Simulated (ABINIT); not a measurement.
# A GW chain in ABINIT: CuCl (R3m), part 3 of 3

Wanted: ground state, empty states, screening and self-energy for CuCl (R3m).

ABINIT 10.8.3; LDA and many-body steps on it, plane waves. Known limits of the many-body steps: not at the basis limit; d shell near the gap, gap tends to lie low; coarse k mesh.

So far. Step 4 (Empty states on the mesh, 4×4×4 mesh, 39 bands): On this mesh the gap is 0.395 eV. Step 5 (Screening, 4×4×4 mesh, 35 bands, screening to 87.1 eV): Local fields lower ε∞ by 2 %. On a Γ-centred mesh this coarse the value itself is usually too large, while a short band sum pulls it down.

In doubt: a PseudoDojo file used here is known to give poor structures and forces, which bears on pressures, cells, forces and phonons.

### 6. Self-energy, 4×4×4 mesh, 35 bands, screening to 87.1 eV

The self-energy is evaluated for the states that the input lists, and the levels follow from it, in one-shot runs by the linearised quasiparticle equation.

This step: G0W0 on LDA, plane waves, norm-conserving pseudopotentials.

The input, run.abi:

```
acell 3*1.0 Angstrom
rprim 
  1.917158992637 1.106872260478 3.068559507900
  -1.917158992637 1.106872260478 3.068559507900
  -0.000000000000 -2.213744520957 3.068559507900
ntypat 2
znucl 29 17
natom 2
typat 1 2
xred 
  0.987294000000 0.987294000000 0.987294000000
  0.245706000000 0.245706000000 0.245706000000
pp_dirpath "pseudos"
pseudos "Cu.upf, Cl.upf"
ecut 38
ngkpt 4 4 4
nshiftk 1
shiftk 0 0 0
kptopt 1
chksymbreak 0
istwfk *1
occopt 1
irdwfk 1
optdriver 4
nband 35
gwcalctyp 0
ecutsigx 38
symsigma 1
nkptgw 1
kptgw 
  0.0000000000 0.0000000000 0.0000000000
bdgw 
  12 16
ecuteps 3.2
irdscr 1
ppmodel 1
indata_prefix "in"
outdata_prefix "out"
tmpdata_prefix "tmp"
```

Command:

```bash
$ OMP_NUM_THREADS=1 mpirun -n 8 abinit run.abi > log
```

Numbers of over 12 decimals in the logs are rounded to 6 here.

Output:

```text
.Version 10.8.3 of ABINIT. v10.8.2 released Aug 2026.

 Symmetries : space group R3 m (#160); Bravais hR (rhombohedral)
[... echo of the input left out ...]
== DATASET  1 ==================================================================
-   mpi_nproc: 8, omp_nthreads: 1 (-1 if OMP is not activated)

--- !DatasetInfo
iteration_state: {dtset: 1, }
dimensions: {natom: 2, nkpt: 13, mband: 35, nsppol: 1, nspinor: 1, nspden: 1, mpw: 2970, }
cutoff_energies: {ecut:  38.0, pawecutdg:  -1.0, }
electrons: {nelect:   2.60000000E+01, charge:   0.00000000E+00, occopt:   1.00000000E+00, tsmear:   1.00000000E-02, }

 SIGMA: Calculation of the GW corrections

 Based on a program developped by R.W. Godby, V. Olevano, G. Onida, and L. Reining.
 Incorporated in ABINIT by V. Olevano, G.-M. Rignanese, and M. Torrent.
.Using double precision arithmetic ; gwpc =  8

[... cell and pseudopotentials left out ...]
--------------------------------------------------------------------------------

 ==== K-mesh for the wavefunctions ====
 Number of points in the irreducible wedge :    13
[... list of points left out ...]
 Together with  6 symmetry operations and time-reversal symmetry
 yields    64 points in the full Brillouin Zone.

 ==== Q-mesh for screening function ====
 Number of points in the irreducible wedge :    13
[... list of points left out ...]
 Together with  6 symmetry operations and time-reversal symmetry
 yields    64 points in the full Brillouin Zone.

 vcoul_init : cutoff-mode = AUXILIARY_FUNCTION
 q-points for optical limit:   1
     1)      0.000010    0.000020    0.000030
 setmesh: FFT mesh size selected  =    40x   40x   40
          total number of points  =        64000

 Number of electrons calculated from density =   26.0000; Expected =   26.0000
 average of density, n =  0.098613
 r_s =    1.3427
 omega_plasma =   30.2917 [eV]

 === KS Band Gaps ===
  >>>> For spin  1
   Minimum direct gap =   0.3953 [eV], located at k-point      :   0.0000  0.0000  0.0000
   Fundamental gap    =   0.3953 [eV], Top of valence bands at :   0.0000  0.0000  0.0000
                                       Bottom of conduction at :   0.0000  0.0000  0.0000
 SIGMA fundamental parameters:
 PLASMON POLE MODEL  1
 number of plane-waves for SigmaX                 2921
 number of plane-waves for SigmaC and W             65
 number of plane-waves for wavefunctions          2921
 number of bands                                    35
 number of independent spin polarizations            1
 number of spinorial components                      1
 number of k-points in IBZ                          13
 number of q-points in IBZ                          13
 number of symmetry operations                       6
 number of k-points in BZ                           64
 number of q-points in BZ                           64
 number of frequencies for dSigma/dE                 9
 frequency step for dSigma/dE [eV]                0.25
 number of omega for Sigma on real axis              0
 max omega for Sigma on real axis  [eV]           0.00
 zcut for avoiding poles [eV]                     0.10

 EPSILON^-1 parameters (SCR file):
 dimension of the eps^-1 matrix on file             65
 dimension of the eps^-1 matrix used                65
 number of plane-waves for wavefunctions          2921
 number of bands                                    35
 number of q-points in IBZ                          13
 number of frequencies                               2
 number of real frequencies                          1
 number of imag frequencies                          1

 matrix elements of self-energy operator (all in [eV])

 Perturbative Calculation

--- !SelfEnergy_ee
iteration_state: {dtset: 1, }
kpoint     : [   0.000,    0.000,    0.000, ]
spin       : 1
KS_gap     :    0.395
QP_gap     :    1.748
Delta_QP_KS:    1.352
data: !SigmaeeData |
     Band     E0 <VxcDFT>   SigX SigC(E0)      Z dSigC/dE  Sig(E)    E-E0       E
       12   4.199 -28.327 -35.313   6.358   0.737  -0.357 -28.790  -0.462   3.736
       13   4.199 -28.327 -35.313   6.358   0.737  -0.357 -28.790  -0.462   3.736
       14   4.594 -11.479  -6.850  -3.526   0.808  -0.238 -10.589   0.890   5.484
       15  10.662 -11.649  -6.002  -3.928   0.806  -0.241 -10.264   1.385  12.048
       16  10.662 -11.649  -6.002  -3.928   0.806  -0.241 -10.264   1.385  12.048

== END DATASET(S) ==============================================================
================================================================================

 -outvars: echo values of variables after computation  --------
           etotal      0.0000000000E+00
            nband          35
             nkpt          13
          spgroup         160
 [... the other variables as echoed above ...]

 Calculation completed.
```

Run time: 2.6 s. Hardware: 8 MPI ranks of Arm Neoverse V1, shared host; peak memory 0.13 GiB; 20 s of CPU time.

This step gave:

* G0W0 gap on the points computed: 1.748 eV
* starting gap on the mesh: 0.3954 eV
* k of the valence top: 0, 0, 0
* k of the conduction bottom: 0, 0, 0
* Z at the valence top: 0.737
* Z at the conduction bottom: 0.808
* least direct G0W0 gap on the computed points: 1.748 eV

The gap on the mesh goes from 0.40 eV to 1.75 eV, a correction of +1.35 eV.

Limits: finite bands, cutoff and mesh; d shell near the gap, gap tends to lie low; coarse k mesh. v1 is the top filled band, c1 the lowest empty one. Levels before and after the correction, in eV, zero at the valence-band top of each column:

|  | conduction bottom | valence top |
| --- | --- | --- |
| Kohn-Sham | 0.40 | 0.00 |
| G0W0 | 1.75 | 0.00 |

|  | level | energy (eV) |
| --- | --- | --- |
| Kohn-Sham | Γ v2-v1 | 0.000 |
| Kohn-Sham | Γ c1 | 0.395 |
| Kohn-Sham | Γ c2-c3 | 6.464 |
| G0W0 | Γ v2-v1 | 0.000 |
| G0W0 | Γ c1 | 1.748 |
| G0W0 | Γ c2-c3 | 8.312 |

### 7. Where the time went

Times are wall times on 8 MPI ranks of Arm Neoverse V1, shared host, good to a factor of about two.

| step | time | share | memory (GiB) |
| --- | --- | --- | --- |
| ground state | 13 s | 33 % | 0.56 |
| bands along the symmetry lines | 11 s | 28 % | 0.51 |
| empty states on the mesh | 6.4 s | 16 % | 0.48 |
| screening | 6.3 s | 16 % | 0.99 |
| self-energy | 2.6 s | 7 % | 0.13 |

### 8. Outcome

```yaml
lda_gap: 0.40 eV, direct
g0w0_gap_on_the_mesh: 1.75 eV
gw_settings: 4×4×4 mesh, 35 bands, screening to 87.1 eV, Godby-Needs plasmon pole
known_limits: not at the basis limit; d shell near the gap, gap tends to lie low; coarse k mesh
```

In words: G0W0 moves the gap on the mesh from 0.40 eV to 1.75 eV (+1.35 eV), with Z of 0.74 and 0.81 at the edges. Local fields lower the RPA ε∞ on this mesh from 24.30 to 23.85; a Γ-centred mesh this coarse tends to raise both, most where the direct gap is narrow, while a short band sum lowers them. Only 1 of the mesh's irreducible points was corrected, so a valley elsewhere could overtake. Bands and cutoff are finite, so the gap is not at the basis limit. The miss can reach some tenths of an eV and take either sign; the mesh is an error of its own. In the G0W0 run levels were corrected at 1 k point alone, so a gap called «on the mesh» is the least over those, and an edge elsewhere would be missed. The 4×4×4 mesh is coarse for this cell, which bears on the long-range parts of exchange and screening. A d shell, filled or nearly so, lies near the gap. One-shot GW converges very slowly in bands there, not always from below, and on a semilocal start the gap tends to come out low; starts rich in exact exchange can overshoot instead.

[Paths, hosts, dates, memory and timing lines, banners, echoed tables and standing remarks are left out of the program output.]

[Logs are printed without paths, hosts, clocks, repeated set-up lines and the standing remarks that a program may print on its own settings, such as how far it seeks lower states.]

[Runs of the session that timed out or met a known fault of the program may be left out.]

[Hosts, paths, dates, database ids (printed as entryN), source tags and the programs' standing remarks are cut or masked in the printed files.]

[G0W0 gaps are taken among the corrected bands and points alone; a level outside them can change the order at an edge.]

[Where the unnamed code stands beside ABINIT at settings called matched, ABINIT's density can come from a denser mesh and the files from another edition; pairs whose starting gaps differed by over 0.03 eV were left out, so agreement reads better than it is.]
